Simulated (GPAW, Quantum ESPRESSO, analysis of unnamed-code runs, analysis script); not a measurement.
# Where N_i puts its levels in AlN (P6_3mc) (Quantum ESPRESSO)

Aim: transition levels and formation energies of N_i in AlN (P6_3mc), from a cell of 72 host atoms with 1 N put in.

Method: Quantum ESPRESSO plane-wave DFT, PBEsol, GBRV 1.5 PBEsol potentials, in Quantum ESPRESSO 7.5.

## (1) The starting structure

The cell holds 73 atoms: 36 Al and 37 N. Cell: a = 9.345 Å, b = 9.345 Å, c = 9.978 Å, α = 90.0°, β = 90.0°, γ = 120.0°. It derives from AlN (space group P6_3mc). Nearest the centre at fractional (0.667, 0.667, 0.345): N73 at 0.00 Å, Al65 at 2.03 Å, N67 at 2.03 Å, Al41 at 2.03 Å, N43 at 2.03 Å, N35 at 2.04 Å, Al33 at 2.04 Å, Al66 at 2.37 Å.

Coordinates:

```xyz
73
Lattice="9.3450 0.0000 0.0000 -4.6725 8.0930 0.0000 0.0000 0.0000 9.9778" Properties=species:S:1:pos:R:3 pbc="T T T"
Al    1.5575    0.8992    2.4901
Al    0.0000    1.7984    4.9845
N     1.5575    0.8992    4.3946
N     0.0000    1.7984    1.9002
Al    1.5575    0.8992    7.4790
Al    0.0000    1.7984    9.9734
N     1.5575    0.8992    9.3835
N     0.0000    1.7984    6.8891
Al    0.0000    3.5969    2.4901
Al   -1.5575    4.4961    4.9845
N     0.0000    3.5969    4.3946
N    -1.5575    4.4961    1.9002
Al    0.0000    3.5969    7.4790
Al   -1.5575    4.4961    9.9734
N     0.0000    3.5969    9.3835
N    -1.5575    4.4961    6.8891
Al   -1.5575    6.2945    2.4901
Al   -3.1150    7.1938    4.9845
N    -1.5575    6.2945    4.3946
N    -3.1150    7.1938    1.9002
Al   -1.5575    6.2945    7.4790
Al   -3.1150    7.1938    9.9734
N    -1.5575    6.2945    9.3835
N    -3.1150    7.1938    6.8891
Al    4.6725    0.8992    2.4901
Al    3.1150    1.7984    4.9845
N     4.6725    0.8992    4.3946
N     3.1150    1.7984    1.9002
Al    4.6725    0.8992    7.4790
Al    3.1150    1.7984    9.9734
N     4.6725    0.8992    9.3835
N     3.1150    1.7984    6.8891
Al    3.1150    3.5969    2.4901
Al    1.5575    4.4961    4.9845
N     3.1150    3.5969    4.3946
N     1.5575    4.4961    1.9002
Al    3.1150    3.5969    7.4790
Al    1.5575    4.4961    9.9734
N     3.1150    3.5969    9.3835
N     1.5575    4.4961    6.8891
Al    1.5575    6.2945    2.4901
Al    0.0000    7.1938    4.9845
N     1.5575    6.2945    4.3946
N     0.0000    7.1938    1.9002
Al    1.5575    6.2945    7.4790
Al    0.0000    7.1938    9.9734
N     1.5575    6.2945    9.3835
N     0.0000    7.1938    6.8891
Al    7.7875    0.8992    2.4901
Al    6.2300    1.7984    4.9845
N     7.7875    0.8992    4.3946
N     6.2300    1.7984    1.9002
Al    7.7875    0.8992    7.4790
Al    6.2300    1.7984    9.9734
N     7.7875    0.8992    9.3835
N     6.2300    1.7984    6.8891
Al    6.2300    3.5969    2.4901
Al    4.6725    4.4961    4.9845
N     6.2300    3.5969    4.3946
N     4.6725    4.4961    1.9002
Al    6.2300    3.5969    7.4790
Al    4.6725    4.4961    9.9734
N     6.2300    3.5969    9.3835
N     4.6725    4.4961    6.8891
Al    4.6725    6.2945    2.4901
Al    3.1150    7.1938    4.9845
N     4.6725    6.2945    4.3946
N     3.1150    7.1938    1.9002
Al    4.6725    6.2945    7.4790
Al    3.1150    7.1938    9.9734
N     4.6725    6.2945    9.3835
N     3.1150    7.1938    6.8891
N     3.1150    5.3953    3.4424
```

Known beforehand: the electronic dielectric constant, (4.51, 4.51, 4.73) along x, y and z, and the static one, (8.19, 8.19, 9.69) along x, y and z, from a response run on this crystal (DFPT, PBEsol, ph.x of Quantum ESPRESSO) at that run's own cell.

The cell's shortest repeat is 9.3 Å.

## (2) Quantum ESPRESSO: the charge states

Each charge needs its own total energy at its own relaxed structure. The first state starts from small random displacements of the atoms near the defect, and the others from the structure of a charge already relaxed. A uniform background keeps charged cells neutral.

Method: Quantum ESPRESSO plane-wave DFT, PBEsol, GBRV 1.5 PBEsol potentials. One state in full; the table below says how the others differ.

pw.in reads:

```
&CONTROL
  calculation = 'relax'
  prefix = 'pwscf'
  outdir = './tmp'
  pseudo_dir = './pseudo'
  tprnfor = .true.
  disk_io = 'low'
  nstep = 70
  forc_conv_thr = 0.00078
  etot_conv_thr = 0.0001
/
&SYSTEM
  ibrav = 0
  nat = 73
  ntyp = 2
  ecutwfc = 40
  ecutrho = 324
  nbnd = 152
  occupations = 'fixed'
  tot_charge = -3
  nosym = .true.
/
&ELECTRONS
  conv_thr = 7d-08
  electron_maxstep = 100
  mixing_beta = 0.5
/
&IONS
  ion_dynamics = 'bfgs'
/
ATOMIC_SPECIES
Al    26.9815 al_pbesol_v1.uspp.F.UPF
N     14.0070 n_pbesol_v1.2.uspp.F.UPF
CELL_PARAMETERS angstrom
   9.3449669907   -0.0000000009    0.0000000000
  -4.6724836458    8.0929788935    0.0000000000
   0.0000000000    0.0000000000    9.9778323650
ATOMIC_POSITIONS crystal
Al     0.2222222234    0.1111111100    0.2495607639
Al     0.1111111100    0.2222222234    0.4995607639
[... 30 atom lines left out ...]
Al     0.5545586350    0.4488915510    0.2512936846
[... 1 atom line left out ...]
N      0.5557118130    0.4456453785    0.4355413486
N      0.4406759666    0.5575882451    0.1889191607
[... 4 atom lines left out ...]
Al     0.5595894276    0.7757507186    0.2498078474
[... 1 atom line left out ...]
N      0.5571548728    0.7755134642    0.4443371454
[... 14 atom lines left out ...]
Al     0.7731057799    0.5558090853    0.4973540955
[... 1 atom line left out ...]
N      0.7787326535    0.5580991333    0.1949962958
[... 4 atom lines left out ...]
Al     0.8924972989    0.7837372872    0.2483777354
Al     0.7783554805    0.8933374822    0.4964440973
N      0.8921229658    0.7834233827    0.4424378423
N      0.7823629009    0.8904745787    0.1871464963
[... 4 atom lines left out ...]
N      0.6647885158    0.6638602253    0.3494418999
K_POINTS crystal
1
0.25 0.25 0.25 1.0
```

pp_potential.in reads:

```
&INPUTPP
  prefix = 'pwscf'
  outdir = './tmp'
  filplot = 'potential.dat'
  plot_num = 11
/
&PLOT
  nfile = 1
  filepp(1) = 'potential.dat'
  iflag = 3
  output_format = 6
  fileout = 'potential.cube'
/
```

Started as:

```sh
> OMP_NUM_THREADS=1 mpirun -n 4 pw.x -in pw.in > pw.out
> OMP_NUM_THREADS=1 mpirun -n 4 pp.x -in pp_potential.in > pp_potential.out
```

The log of the run:

```text
[shortened: banners, details of potentials and solvers, and blank lines are left out]
     one sub-group per band group will be used
     scalapack distributed-memory algorithm (size of sub-group:  2*  2 procs)
     bravais-lattice index     =            0
     lattice parameter (alat)  =      17.6594  a.u.
     unit-cell volume          =    5092.3587 (a.u.)^3
     number of atoms/cell      =           73
     number of atomic types    =            2
     number of electrons       =       296.00
     number of Kohn-Sham states=          152
     kinetic-energy cutoff     =      40.0000  Ry
     charge density cutoff     =     324.0000  Ry
     scf convergence threshold =      7.0E-08
     mixing beta               =       0.5000
     number of iterations used =            8  plain     mixing
     energy convergence thresh.=      1.0E-04
     force convergence thresh. =      7.8E-04
     Exchange-correlation= SLA  PW   PSX  PSC
                           (   1   4  10   8   0   0   0)
     nstep                     =           70
     crystal axes: (cart. coord. in units of alat)
               a(1) = (   1.000000  -0.000000   0.000000 )
               a(2) = (  -0.500000   0.866025   0.000000 )
               a(3) = (   0.000000   0.000000   1.067723 )
     PseudoPot. # 1 for Al read from file:
     al_pbesol_v1.uspp.F.UPF
     Pseudo is Ultrasoft + core correction, Zval =  3.0
[...]
PseudoPot. # 2 for N  read from file:
     n_pbesol_v1.2.uspp.F.UPF
     Pseudo is Ultrasoft + core correction, Zval =  5.0
     atomic species   valence    mass     pseudopotential
     Al                3.00    26.98150     Al( 1.00)
[...]
Total force =     0.004323     Total SCF correction =     0.000037
[...]
number of scf cycles    =  14
     number of bfgs steps    =  13
     energy             old  =    -988.6246673032 Ry
     energy             new  =    -988.6247069267 Ry
     CASE: energy            _new < energy            _old
     new trust radius        =       0.0038699534 bohr
[...]
ATOMIC_POSITIONS (crystal)
Al               0.2232988384        0.1105621407        0.2502302433
[...]
Self-consistent Calculation
     iteration #  1     ecut=    40.00 Ry     beta= 0.50
     total energy              =    -988.62473086 Ry
     estimated scf accuracy    <       0.00002110 Ry
     iteration #  2     ecut=    40.00 Ry     beta= 0.50
[...]
total energy              =    -988.62473359 Ry
     estimated scf accuracy    <          1.0E-09 Ry
     iteration #  7     ecut=    40.00 Ry     beta= 0.50
[...]
k = 0.2500 0.4330 0.2341 ( 21770 PWs)   bands (ev):
    -7.9360  -7.6332  -7.5952  -7.4240  -7.1661  -7.1402  -6.7745  -6.6934
[...]
highest occupied, lowest unoccupied level (ev):     8.8703   11.9164
!    total energy              =    -988.62473359 Ry
     estimated scf accuracy    <          1.7E-10 Ry
[...]
convergence has been achieved in   7 iterations
     Forces acting on atoms (cartesian axes, Ry/au):
     atom    1 type  1   force =    -0.00024940    0.00009602    0.00007027
[...]
Total force =     0.003399     Total SCF correction =     0.000022
[...]
bfgs converged in  15 scf cycles and  14 bfgs steps
[...]
End of BFGS Geometry Optimization
     Final energy             =    -988.6247335910 Ry
[...]
ATOMIC_POSITIONS (crystal)
Al               0.2232988384        0.1105621407        0.2502302433
[...]
JOB DONE.
```

It took 10 min on 4 MPI ranks of Arm Neoverse V2, shared host; peak memory 1.8 GiB.

The runs, on 4 MPI ranks of Arm Neoverse V2, shared host:

```csv
charge,moment held (μB),k-points,occupations,outcome,force calls,largest force component (eV/Å),time
−3,no spin,"one point at (¼, ¼, ¼)",fixed,converged,15,0.017,10 min
−1,no spin,"one point at (¼, ¼, ¼)",fixed,not converged,-,-,5.5 min
−1,no spin,"one point at (¼, ¼, ¼)",0.01 eV wide,converged,40,0.019,25 min
−3,2,"one point at (¼, ¼, ¼)",fixed,converged,14,0.019,20 min
−2,1,"one point at (¼, ¼, ¼)",fixed,timeout,13,-,18 min
0,1,"one point at (¼, ¼, ¼)",fixed,timeout,1,-,3 min
```

## (3) Corrections and levels

A charged cell interacts with its periodic copies and the background. The energy of a point charge, screened by the host's static dielectric constant, removes the leading part. The potential at far atoms (Gaussian weight of 0.7 Å), less the host's and less the model's, gives a shift, which enters times the charge.

The host is the defect-free supercell at the same k-points; band edges come from the unit cell, dense mesh. Chemical potentials: Al (fcc) and N (N2 molecule), in the same program.

Quantum ESPRESSO, by state, in eV:

| charge | moment (μB) | energy over the host, electrons at the valence top | point-charge term | shift at far sites | its spread | correction |
| --- | --- | --- | --- | --- | --- | --- |
| −3 | 0 | -260.074 | 2.348 | 0.155 | 0.076 | 1.884 |
| −1 | 0 | -266.653 | 0.261 | 0.086 | 0.069 | 0.174 |
| −3 | 2 | -257.778 | 2.348 | 0.207 | 0.063 | 1.728 |

Potentials at atomic sites for charge −3, some of the atoms:

```
atom  distance from the model charge, at the starting site (Å)  potential less the host's (eV)  point-charge model (eV)
Al33                                                     1.877                           0.323                    1.106
Al58                                                     2.281                           0.292                    0.703
 N36                                                     2.473                           0.326                    0.543
 N59                                                     3.729                           0.285                   -0.042
Al62                                                     3.872                          -0.064                   -0.051
Al38                                                     3.914                          -0.037                   -0.062
Al45                                                     4.365                          -0.030                   -0.143
 N47                                                     4.455                           0.000                   -0.155
Al17                                                     4.850                           0.162                   -0.155
Al10                                                     4.974                           0.094                   -0.185
  N4                                                     5.017                          -0.014                   -0.191
Al53                                                     5.348                          -0.174                   -0.315
  N8                                                     5.855                          -0.077                   -0.322
 Al6                                                     5.889                          -0.220                   -0.325
Al29                                                     6.265                          -0.197                   -0.355
```

Levels between the charges obtained, the lowest state of each, in eV from the valence top:

| level | corrected | uncorrected |
| --- | --- | --- |
| (−1/−3) | 4.144 | 3.289 |

Limit set by the element alone; other compounds of these elements are not counted. Chemical potentials from the elements' reference states: Al 0.00 eV, N -2.98 eV. Formation energies (Al-rich), with the Fermi level at the valence top and at the conduction bottom (gap 4.08 eV):

```
charge  at valence top (eV)  at conduction bottom (eV)  correction included (eV)
    −1                 9.81                       5.73                      0.17
    −3                18.10                       5.87                      1.88
```

(Fermi level (eV), lowest formation energy (eV)): (0.00, 9.81), (0.37, 9.44), (0.74, 9.07), (1.11, 8.70), (1.48, 8.33), (1.85, 7.96), (2.22, 7.58), (2.59, 7.21), (2.96, 6.84), (3.33, 6.47), (3.71, 6.10), (4.08, 5.73)

Limit set by the element alone; other compounds of these elements are not counted. Chemical potentials from the elements' reference states: N 0.00 eV, Al -2.98 eV. Formation energies (N-rich), with the Fermi level at the valence top and at the conduction bottom (gap 4.08 eV):

| charge | at valence top (eV) | at conduction bottom (eV) | correction included (eV) |
| --- | --- | --- | --- |
| −1 | 6.82 | 2.75 | 0.17 |
| −3 | 15.11 | 2.89 | 1.88 |

| Fermi level (eV) | lowest formation energy (eV) |
| --- | --- |
| 0.00 | 6.82 |
| 0.37 | 6.45 |
| 0.74 | 6.08 |
| 1.11 | 5.71 |
| 1.48 | 5.34 |
| 1.85 | 4.97 |
| 2.22 | 4.60 |
| 2.59 | 4.23 |
| 2.96 | 3.86 |
| 3.33 | 3.49 |
| 3.71 | 3.12 |
| 4.08 | 2.75 |

## (4) Results

```json
{
 "gap of the host": "4.08 eV",
 "formation energy at charge minus 1, Fermi level at the valence top, the exchanged atoms from their elements": "6.82 eV"
}
```

What this shows: With Quantum ESPRESSO, N_i has no stable level inside the gap between charges −3 and −1 (the lowest state changes at (−1/−3) 4.14 eV), in a gap of 4.08 eV. The largest correction, 1.884 eV at charge −3, is 2.348 eV from the point charge and -0.464 eV from the shift. Of the steps between neighbouring charges, (−1/−3) (4.14 eV) lies outside the gap. Where such a step puts a carrier into a host band, it costs more at these k-points than at the band edge (no band-filling term is applied), and its value means little; where the carrier stays bound, the too small gap or a large relaxation puts the step outside. At this k-point the host supercell misses the unit cell's energy on a dense mesh by 0.016 eV an atom, so the levels may move on a mesh. (−1/−3) spans a charge that has no result, so that charge could cut in, and the level and the lowest energies near it are unproven. Runs at charge −2 and 0 gave no result, so steps to that charge are missing. The largest move off an ideal site is 0.3 Å at charge −3 and 1.3 Å at −1; each charge was relaxed from one start, so a lower structure may have been missed. The added atom ends up to 1.2 Å from its starting site, where the model charge stands; other sites weren't tried, so a charge may sit in a place that isn't its lowest. The potential shift scatters over the far sites; times the charge that is up to 0.23 eV, a measure of how far the corrections hold. The elemental reference is the N2 molecule, taken at 0 K, with no correction of the binding and no zero-point energy. What this leaves open: one k-point off the zone centre stands for the whole zone; PBEsol makes the gap too small and tends to spread out bound carriers.

[Logs are printed without paths, hosts, clocks, repeated set-up lines and the standing remarks that a program may print on its own settings, such as how far it seeks lower states.]

[Hosts, paths, dates, database ids (printed as entryN), source tags and the programs' standing remarks are cut or masked in the printed files.]

[Where a table of states has a column of steps, it counts the stored structures, which are thinned; the runs took as many ionic steps or more.]

[For some hosts the program warned that the k-mesh of the response run may be too coarse for force constants and the static dielectric constant; such warnings are not shown here.]
